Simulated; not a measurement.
**Cs2NaScF6: spectral function in the small cell's zone**

Wanted: the spectral function A(k,E) of Cs2NaScF6 along the parent's path. Spin–orbit coupling is left out of the bands unless a step names it.

Calculated with an electronic-structure code; DFT, LDA, plane-wave PAW, default files, scalar-relativistic.

### 1. Starting point

The structure is cubic, space group Fm-3m (No. 225). The conventional cell has a = 8.993 Å, b = 8.993 Å, c = 8.993 Å, α = 90.00°, β = 90.00°, γ = 90.00°. Nearest to Cs lie 12 F at 3.19 Å. Nearest to Sc lie 6 F at 2.06 Å. Nearest to Na lie 6 F at 2.44 Å. F has 1 Sc at 2.06 Å and 1 Na at 2.44 Å and 4 Cs at 3.19 Å nearest. Farther neighbours and most contacts between anions are not listed.

As a file:

```cif
data_structure
_symmetry_space_group_name_H-M 'P 1'
_symmetry_Int_Tables_number 1
_cell_length_a 6.3589
_cell_length_b 6.3589
_cell_length_c 6.3589
_cell_angle_alpha 60.000
_cell_angle_beta 60.000
_cell_angle_gamma 60.000
_cell_volume 181.82
loop_
_atom_site_label
_atom_site_type_symbol
_atom_site_fract_x
_atom_site_fract_y
_atom_site_fract_z
_atom_site_occupancy
Cs1 Cs 0.25000 0.25000 0.25000 1
Cs2 Cs 0.75000 0.75000 0.75000 1
Sc3 Sc 0.00000 0.00000 0.00000 1
Na4 Na 0.50000 0.50000 0.50000 1
F5 F 0.77144 0.77144 0.22856 1
F6 F 0.77144 0.22856 0.77144 1
F7 F 0.22856 0.77144 0.22856 1
F8 F 0.22856 0.77144 0.77144 1
F9 F 0.22856 0.22856 0.77144 1
F10 F 0.77144 0.22856 0.22856 1
```

### 2. Effective bands

The supercell folds the bands of 2 small cells together. Projecting each state on the small cell's wave vectors undoes that and gives the initial-state part of what angle-resolved photoemission maps, without matrix elements.

input.yaml reads:

```yaml
crystal:
  lattice:
    - [0.0, 4.496448, 4.496448]
    - [4.496448, 0.0, 4.496448]
    - [4.496448, 4.496448, 0.0]
  atoms:
    - { symbol: Cs, position: [0.25, 0.25, 0.25] }
    - { symbol: Cs, position: [0.75, 0.75, 0.75] }
    - { symbol: Sc, position: [0.0, 0.0, 0.0] }
    - { symbol: Na, position: [0.5, 0.5, 0.5] }
    - { symbol: F, position: [0.771444, 0.771444, 0.228556] }
    - { symbol: F, position: [0.771444, 0.228556, 0.771444] }
    - { symbol: F, position: [0.228556, 0.771444, 0.228556] }
    - { symbol: F, position: [0.228556, 0.771444, 0.771444] }
    - { symbol: F, position: [0.228556, 0.228556, 0.771444] }
    - { symbol: F, position: [0.771444, 0.228556, 0.228556] }
kpoints:
  mp_grid: { grid: [6, 6, 6] }
  band_path:
    path:
      - [[0.0, 0.0, 0.0], [0.5, 0.0, 0.5], [0.625, 0.25, 0.625]]
      - [[0.375, 0.375, 0.75], [0.0, 0.0, 0.0], [0.5, 0.5, 0.5], [0.5, 0.25, 0.75], [0.5, 0.0, 0.5]]
    npoints: 8
scf:
  occupations: { method: fermi_dirac, width: 0.02 }
  n_extra_bands: 11
hamiltonian:
  xc: lda
  pseudopotentials: { kind: paw }
output:
  forces: true
  stress: true
  dos:
    projected: true
    de: 0.05
    e_range: [-30, 12]
    nscf_kmesh: { grid: [8, 8, 8] }
  fatbands: true
  eigenstates:
    kpoints:
      - [0.0, 0.0, 0.0]
      - [0.0625, 0.0, 0.0625]
      - [0.125, 0.0, 0.125]
      - [0.1875, 0.0, 0.1875]
      - [0.25, 0.0, 0.25]
      - [0.3125, 0.0, 0.3125]
      # [... 45 more points ...]
      - [-0.375, -0.375, 0.0]
      - [-0.4375, -0.4375, 0.0]
    e_range: [-12.0, 8.0]
    unfold: { supercell_matrix: [[0, 1, 1], [1, 0, 1], [1, 1, 0]] }
```

Launch:

```
$ dft run input.yaml --threads 4 --pin off --max-ram 10240MiB --backend cpu --events-out ev --progress --plain --runs-dir out
```

Numbers of over 12 decimals in the logs are rounded to 6 here.

What it wrote:

```text
scf.n_extra_bands = 11 over 40 filled bands (N_el = 80.0): the run solves 51 bands
Engine: dft, x86_64-unknown-linux-gnu
Pseudopotentials: kind: paw
Pseudopotential: Cs, paw, valence charge 9, recommended cutoff 420 eV (normal), Cs.paw
Pseudopotential: Sc, paw, valence charge 11, recommended cutoff 420 eV (normal), Sc.paw
Pseudopotential: Na, paw, valence charge 9, recommended cutoff 420 eV (normal), Na.paw
Pseudopotential: F, paw, valence charge 7, recommended cutoff 420 eV (normal), F.paw
Functional definition: SPW92
  exchange = slater_x
  correlation = pw_c
Crystal: 10 atoms, lattice volume = 181.819 Å³
Basis set: ecut = 420 eV, 3527 PW (Γ)
Bands: 51, of which v1, the nominal top of the filled ones, is band 40 counted from 1 (39 counted from 0)
Symmetry: 48 space group operations
Space group: Fm-3m (ITA 225), of the structure as read, at distance tolerance 5.7e-5 Å
k-points: 16 of 216
Non-local potential: Cs, projectors of the file, l = 0: 3, l = 1: 2, l = 2: 2, l = 3: 2
Non-local potential: Sc, projectors of the file, l = 0: 3, l = 1: 2, l = 2: 3, l = 3: 1
Non-local potential: Na, projectors of the file, l = 0: 3, l = 1: 2, l = 2: 1
Non-local potential: F, projectors of the file, l = 0: 2, l = 1: 2, l = 2: 1
PAW form: soft (Blöchl's): semilocal exchange-correlation on the pseudo side does not see the compensation charge
PAW frozen core: Cs, regenerated for the run's functional, and the local potential with it (the file was generated under x = pbe(κ = 0.804, μ = 0.219515), c = pbe(β = 0.066725))
PAW frozen core: Sc, regenerated for the run's functional, and the local potential with it (the file was generated under x = pbe(κ = 0.804, μ = 0.219515), c = pbe(β = 0.066725))
PAW frozen core: Na, regenerated for the run's functional, and the local potential with it (the file was generated under x = pbe(κ = 0.804, μ = 0.219515), c = pbe(β = 0.066725))
PAW frozen core: F, regenerated for the run's functional, and the local potential with it (the file was generated under x = pbe(κ = 0.804, μ = 0.219515), c = pbe(β = 0.066725))
PAW one-centre angular grid: Cs, 194 points (default); XC on 64 Gauss nodes
PAW one-centre angular grid: Sc, 590 points (default); XC on 64 Gauss nodes
PAW one-centre angular grid: Na, 110 points (default); XC on 64 Gauss nodes
PAW one-centre angular grid: F, 110 points (default); XC on 64 Gauss nodes
Initial density: superposition of atomic densities (neutral atoms: chi_scale 0, normalization atom), corrected by the library's trained network
Initial wavefunctions: pseudopotential atomic-orbital guess
Functional: x = slater, c = lda
SCF iter   1: F=—  HF=-19344.655533 eV  |F-HF|=—  |Δ(HF+E_count)|=         —  Δρ=1.66e-2  dr2=3.73e-1  ethr=1.77e-3  ⟨swp⟩=7.0  Hψ=3530  notcnv=0  defer=1
preconditioner: auto → Resta (q_TF=auto, 2.379 Å⁻¹)  ε∞=3.1  [insulator: Δε(μ)=6.508 eV  Ē_g=16.743 eV  σ=0.020 eV  W_gap=1.00  n_scr=50 (ndim 8)  ℏωp=24.0 eV  f_vac=0.067  D(μ)=0.00/eV (n_scr^D=0)  ε∞_Penn≈3.1]
SCF iter   2: F=—  HF=-19344.562258 eV  |F-HF|=—  |Δ(HF+E_count)|=   9.33e-2  Δρ=6.20e-3  dr2=3.13e-2  ethr=4.66e-4  ⟨swp⟩=2.1  Hψ=1520  notcnv=0  defer=96
SCF iter   3: F=—  HF=-19344.553839 eV  |F-HF|=—  |Δ(HF+E_count)|=   8.42e-3  Δρ=1.83e-3  dr2=4.13e-3  ethr=3.91e-5  ⟨swp⟩=2.3  Hψ=1291  notcnv=0  defer=96
SCF iter   4: F=—  HF=-19344.552849 eV  |F-HF|=—  |Δ(HF+E_count)|=   9.89e-4  Δρ=4.13e-4  dr2=2.27e-4  ethr=5.17e-6  ⟨swp⟩=3.0  Hψ=1416  notcnv=0  defer=96
SCF iter   5: F=—  HF=-19344.552842 eV  |F-HF|=—  |Δ(HF+E_count)|=   7.24e-6  Δρ=5.87e-5  dr2=5.56e-6  ethr=2.84e-7  ⟨swp⟩=2.9  Hψ=1314  notcnv=0  defer=96
SCF iter   6: F=—  HF=-19344.552954 eV  |F-HF|=—  |Δ(HF+E_count)|=   1.12e-4  Δρ=1.59e-5  dr2=3.30e-7  ethr=6.95e-9  ⟨swp⟩=2.6  Hψ=1392  notcnv=0  defer=96
SCF iter   7: F=-19344.552954 eV  HF=-19344.552954 eV  |F-HF|=2.76e-10  |Δ(HF+E_count)|=   1.18e-7  Δρ=2.68e-6  dr2=1.55e-8  ethr=1.25e-10  ⟨swp⟩=9.4  Hψ=3642  notcnv=0
SCF 1 converged in 7 iterations: F = -19344.552954 eV  dr2 = 1.55e-8
  greatest PAW one-centre occupation: 0.999 electrons in one spin orbital (limit 2), on the Na atom at site 3 (counted from 0), in its partial waves of l = 0
NSCF: frozen V_eff on 50 k-points
NSCF: frozen V_eff on 29 k-points
[...]
SCF converged after 7 iterations
Free energy (F): -19344.552954 eV
Harris-Foulkes:  -19344.552954 eV  (|F-HF|=2.76e-10)
Internal energy: -19344.552954 eV  (E = F + TS)
E sigma→0 (E₀):  -19344.552954 eV
Fermi energy:    4.981290 eV
--- Per-component energies (eV) ---
  E_band       = -687.532618
  E_kinetic    = 1896.293530
  E_local      = -6752.782217  (includes V_loc(G=0)·N_el)
  E_nonlocal   = 715.560385
  E_hartree    = 2547.825243
  E_xc         = -957.896725
  E_vxc        = -1041.198224  (∫ρ·V_xc dr)
  E_paw        = -12082.079236  (= ΣΔE_a)
  E_vpaw       = -601.068479  (= ΣTr[D̂ρ^β])
  E_aug_tail   = 0.012181  (compensation charges beyond the density's cutoff)
  E_ewald      = -4713.152550
  E_core_change = 1.666436  (= ΣΔE_core)
  E_smearing   = -0.000000  (= −TS)
  E_closure    = 0.000000  (closes the sum)
  Σ components = -19344.552954   (vs F -19344.552954, Δ=0.00e0)
--- Forces (eV/Å), atoms counted from 1 ---
  atom   1  Cs     0.00000000    -0.00000000     0.00000000
  atom   2  Cs    -0.00000000    -0.00000000     0.00000000
  atom   3  Sc     0.00000000    -0.00000000    -0.00000000
  atom   4  Na     0.00000000     0.00000000     0.00000000
  atom   5  F     -0.00000000    -0.00000000     0.42860446
  atom   6  F     -0.00000000     0.42860446     0.00000000
  atom   7  F      0.00000000    -0.42860446    -0.00000000
  atom   8  F      0.42860446     0.00000000    -0.00000000
  atom   9  F      0.00000000    -0.00000000    -0.42860446
  atom  10  F     -0.42860446    -0.00000000     0.00000000
  max |Σ_I F_I| component: 2.22e-16 eV/Å
--- Stress (GPa, compression-positive) ---
       -5.938826       0.000000       0.000000
        0.000000      -5.938826       0.000000
        0.000000       0.000000      -5.938826
  P = ⅓ Tr σ = -5.9388 GPa (-59.388 kbar)
--- Band table (eV; the first three rows and the last of 16) ---
  k-point 0: bands = [... 36 lower, 1.5064, 1.5949, 1.5949, 1.5949, 8.3611, 8.3611, 8.3611, 8.4113, ... 7 higher]
  k-point 1: bands = [... 36 lower, 1.4714, 1.5726, 1.5830, 1.5830, 8.3773, 8.3773, 8.3792, 8.7290, ... 7 higher]
  k-point 2: bands = [... 36 lower, 1.4374, 1.5206, 1.5411, 1.5411, 8.4053, 8.4053, 8.4210, 9.4912, ... 7 higher]
  k-point 15: bands = [... 36 lower, 1.3487, 1.3695, 1.4633, 1.5577, 8.4247, 8.4690, 8.4929, 9.6125, ... 7 higher]
```

Elapsed: 10 s, on 4 threads of Intel Xeon Platinum 8488C (Sapphire Rapids), shared host; peak memory 0.74 GiB; 38 s of CPU time.

In the SCF lines HF is the Harris–Foulkes energy and dr2 the Hartree energy of the density residual, in eV; the loop may stop once dr2 is under the threshold and the program's other checks hold. Hψ counts applications of the Hamiltonian.

This step gave:

```
free energy                                    : -19344.5530 eV
Fermi energy                                   : 4.981 eV
symmetry operations                            : 48
pressure                                       : -5.939 GPa
gap on the k-mesh                              : 6.766 eV
zero of energy                                 : valence-band maximum
share of occupied states in no projected shell : 0.0038 of the occupied states in the window
gap on the path                                : 6.766 eV
least direct gap on the path                   : 6.766 eV
valence top on path                            : 0 eV
```

A(k,E), total over k along the path and E. Zero: valence-band maximum.

Ten even steps from '_' (0.02 eV⁻¹) to '@' (5.30 eV⁻¹), each cell a mean:
```
::::::--------::::::::--::::::--::--++****==::----++**--::::
----::::........__....::------::::........................__
..........____......__..........________________..________..
==--::::::::::::::::::::--====::::::::::::::::::::::::::::::
____________________________________________________________
____________________________________________________________
____________________________________________________________
____________________________________________________________
____________________________________________________________
____________________________________________________________
____________________________________________________________
++====--------======--====++++======++++++++==----++++++====
@@@@@@@@%%%%%%******%%@@@@@@@@@@%%############%%%%%%####****
----==++**************++------==++++==----==++****==--==****
____....................________............................
____________________________________________________________
++++++++++++++======++++++++++++++==::....::==++++::..::====
______________......______________..--====--..____--==--....
____________________________________________________________
____________________________________________________________
____________________________________________________________
____________________________________________________________
```
Columns: k along the path (Å⁻¹) from 0 to 5.28 (not evenly spaced); rows upwards: E (eV) from -8.31 to 9.48.

Electronic bands along the path, in eV, zero at the valence-band maximum; v1 is the highest filled band, c1 the lowest empty one:

```csv
point,v4,v3,v2,v1
Γ,-0.09,0.00,0.00,0.00
halfway,-0.18,-0.07,-0.07,-0.01
X,-0.20,-0.20,-0.20,-0.01
halfway,-0.20,-0.20,-0.20,-0.02
U,-0.22,-0.17,-0.17,-0.03
jump to K,-0.22,-0.17,-0.17,-0.03
halfway,-0.20,-0.06,-0.06,-0.03
Γ,-0.09,0.00,0.00,0.00
halfway,-0.15,-0.05,-0.03,-0.03
L,-0.15,-0.11,-0.09,-0.09
halfway,-0.22,-0.16,-0.08,-0.07
W,-0.27,-0.23,-0.08,-0.08
halfway,-0.23,-0.22,-0.16,-0.02
X,-0.20,-0.20,-0.20,-0.01
```

Of the projections kept (Cs p, Sc d, F p, not projected), the largest for each band there; the rest of the weight can lie on other orbitals:

```csv
point,v4,v3,v2,v1
Γ,F p 0.94,F p 1.00,F p 1.00,F p 1.00
X,F p 0.96,F p 0.92,F p 0.92,F p 1.00
U,F p 0.95,F p 0.97,F p 0.96,F p 0.97
K,F p 0.95,F p 0.97,F p 0.96,F p 0.97
Γ,F p 0.94,F p 1.00,F p 1.00,F p 1.00
L,F p 0.93,F p 1.00,F p 0.96,F p 0.96
```

Peaks of A(k,E) at the labelled points: for each region the eleven nearest the zero at most, each over 6 % of that point's highest, and the highest may be left out; weight and spread sum the levels within three half widths or 0.3 eV, so near peaks share levels. Peaks of the spectral function:

```csv
point,weight on,E (eV),A (1/eV),weight near the peak,rms spread of levels (eV)
Γ,total,-3.97,6.339,2.965,0
Γ,total,-2.07,0.899,0.282,0
Γ,total,-1.49,2.057,0.689,0
Γ,total,-0.93,5.73,2.624,0.093
Γ,total,-0.45,7.114,5.498,0.202
Γ,total,-0.09,6.921,5.494,0.186
Γ,total,6.79,5.32,2.543,0.024
Γ,total,8.21,4.032,1.846,0
Γ,total,9.25,2.561,1.218,0.081
X,total,-3.83,4.972,2.983,0.103
X,total,-1.55,3.019,3.728,0.281
X,total,-1.13,6.086,3.799,0.21
X,total,-0.59,4.783,5.196,0.248
X,total,-0.33,5.94,4.715,0.187
X,total,6.87,3.008,1.497,0.042
X,total,7.87,1.048,0.399,0
X,total,8.67,2.437,1.47,0.182
X,total,9.17,2.977,1.736,0.171
M,total,-4.21,4.395,2.017,0.042
M,total,-3.61,2.455,1.033,0.055
M,total,-1.91,2.169,2.537,0.17
M,total,-1.55,4.519,4.272,0.293
M,total,-1.11,4.844,3.201,0.24
M,total,-0.67,2.526,2.725,0.296
M,total,-0.19,6.472,3.869,0.129
M,total,6.87,3.019,1.503,0.042
M,total,7.87,1.398,0.601,0
M,total,9.05,1.337,0.55,0.098
R,total,-4.49,6.307,2.954,0
R,total,-2.09,1.85,0.718,0
R,total,-1.49,3.261,1.311,0
R,total,-0.67,6.605,3.744,0.136
R,total,-0.01,6.833,3.506,0.136
R,total,6.77,3.135,1.457,0.007
R,total,8.91,6.538,3.782,0.145
```

Edge weights, by row:

```csv
state (among the solved points),E (eV),k1,k2,k3,weight
valence top,0,0.5,0.5,0.5,0.874
valence top,0,0,0,0,0.126
conduction bottom,6.766,0,0,0,0.525
conduction bottom,6.766,0.5,0.5,0.5,0.475
```

The DOS has structure finer than the step of the table below, so its rows give means over 1 eV, whole bins alone (the curve runs from -26.0 to 8.91 eV). Peaks (eV: height): total -24.5: 60, -19.3: 48.7, -17.0: 40, 6.8: 46.1; F 2p -1.6: 18.5, -1.0: 29.9, -0.5: 35.2, -0.1: 37.2; Cs 5p -4.2: 20.3, -3.8: 18.2; Sc 3d 6.8: 39.9; Cs 6p -1.0: 1.82, -0.5: 0.836, -0.2: 1.35.

* holds the states left over by the projection beside any projected weight of its own. DOS against E, zero at the valence-band maximum; means over each step; 7 of 14 lines; values in states/eV/cell:

```csv
E (eV),total,F 2p,Cs 5p,Sc 3d,Cs 6p,Na 3p*,Cs 6s
-25,2.66,0.0369,3.1e-4,0,0,0,0.00622
-24,3.34,0.0463,3.9e-4,0,0,0,0.00780
-23,0,0,0,0,0,0,0
-22,0,0,0,0,0,0,0
-21,0,0,0,0,0,0,0
-20,0,0,0,0,0,0,0
-19,13.3,0.0105,0.00501,0.227,0,0,0.0932
-18,4.70,9.6e-4,0.00502,0.00156,0,0,0.0466
-17,4.00,0.0121,4.7e-4,0.0136,0,2.3e-5,0.0719
-16,0,0,0,0,0,0,0
-15,0,0,0,0,0,0,0
-14,0,0,0,0,0,0,0
-13,0,0,0,0,0,0,0
-12,0,0,0,0,0,0,0
-11,0,0,0,0,0,0,0
-10,0,0,0,0,0,0,0
-9,0,0,0,0,0,0,0
-8,0,0,0,0,0,0,0
-7,0,0,0,0,0,0,0
-6,0,0,0,0,0,0,0
-5,0.0430,0.00642,0.0352,0.00138,0,3.0e-5,9.2e-6
-4,12.0,0.906,10.8,0.0985,0,0.0103,0.0598
-3,2.9e-4,0,2.9e-4,0,0,0,0
-2,5.72,4.97,0,0.428,0.0303,0.0380,0.0121
-1,14.9,13.3,0,0.600,0.603,0.139,0.104
0,15.4,14.8,0,0.0145,0.405,0.111,0.0428
1,0,0,0,0,0,0,0
2,0,0,0,0,0,0,0
3,0,0,0,0,0,0,0
4,0,0,0,0,0,0,0
5,0,0,0,0,0,0,0
6,0,0,0,0,0,0,0
7,6.17,0.605,0,5.21,0.0110,0.136,0.144
8,2.46,0.103,0,0.744,0.0410,0.350,0.444
```

Sums over each group's atoms; a table of it gives point samples, which can step over narrow peaks. The DOS of the group by E, zero at the valence-band maximum; 7 of 12 lines; values in states/eV:

```csv
E (eV),F5: F 2p,Cs1: Cs 5p,Sc3: Sc 3d,Cs1: Cs 6p,Cs1: Cs 6s,Na4: Na 3s,Sc3: Sc 4s
-6,0,0,0,0,0,0,0
-4,1.45,16.4,0.118,0,0.106,0.0751,0.0461
-2,3.98,0,0.175,0.0227,0.00834,0.163,0.174
0,15.2,0,0.00958,0.390,0.0101,0.00111,8.9e-5
2,0,0,0,0,0,0,0
4,0,0,0,0,0,0,0
6,0,0,0,0,0,0,0
8,0.125,0,1.13,0.0724,0.547,1.04,0.0394
```

This run's widths, added to any smearing of the DOS itself: Gaussian 0.45 eV, Lorentzian 0.05 eV plus 0.03 an eV of depth. The intensity by binding energy, zero at the valence-band maximum; values in % of the maximum within 13 eV:

```csv
binding energy (eV),21.2 eV,60 eV,1486.7 eV,5950 eV
-1,0.703,0.697,0.287,0.139
0,58.8,65.6,13.7,1.74
1,64.9,70.6,15.0,2.17
2,17.7,18.6,4.89,1.34
3,3.36,0.821,3.08,2.95
4,99.1,9.90,99.1,99.1
5,3.70,0.533,3.68,3.61
6,0.711,0.166,0.783,0.717
7,0.318,0.111,0.429,0.359
8,0.184,0.0921,0.331,0.253
9,0.121,0.0871,0.311,0.221
10,0.0857,0.0903,0.331,0.225
11,0.0642,0.101,0.385,0.257
12,-,0.121,0.483,0.324
13,-,0.156,0.655,0.454
14,-,0.218,0.986,0.726
15,-,0.341,1.76,1.45
16,-,0.664,4.88,5.00
17,-,2.37,33.8,43.0
18,-,7.01,34.2,17.0
19,-,25.0,62.8,24.0
20,-,7.18,11.2,3.96
21,-,1.42,3.45,1.36
22,-,0.656,2.53,0.932
23,-,0.534,4.02,1.25
24,-,1.55,20.7,5.68
25,-,1.58,21.9,5.96
```

Maxima picked by a test of local sharpness, so broad peaks and shoulders can be missing; peaks within 0.45 eV of a curve's cut are left out. Valence peaks, by row:

```csv
photon energy (eV),binding energy (eV),height (% of the maximum within 13 eV),main shell,its share (%)
21.2,4.014,100,Cs 5p,95.32
21.2,1.014,65.52,F 2p,93.13
21.2,0.2637,89.65,F 2p,99.44
60,19.26,27.93,Na 2p,82.72
60,4.064,10.12,Cs 5p,48.54
60,1.014,71.26,F 2p,95.81
60,0.2637,100,F 2p,99.76
1487,24.51,41.92,Sc 3p,94.6
1487,18.61,80.59,F 2s,91.47
1487,17.01,34.16,Cs 5s,84.2
1487,4.014,100,Cs 5p,98.4
1487,1.014,15.08,F 2p,92.43
1487,0.2637,20.92,F 2p,97.37
5950,24.51,11.36,Sc 3p,91.52
5950,18.61,33.31,F 2s,90.9
5950,17.01,43.38,Cs 5s,95.07
5950,4.014,100,Cs 5p,99.57
```

[end of part 1 of 2]

[Logs are printed without paths, hosts, clocks, repeated set-up lines and the standing remarks that a program may print on its own settings, such as how far it seeks lower states.]

[Hosts, paths, dates, database ids (printed as entryN), source tags and the programs' standing remarks are cut or masked in the printed files.]

[Maps of the electrostatic potential energy from the program leave out the sawtooth potential of an applied field or a dipole correction, so their vacuum need not be flat; work functions include it.]
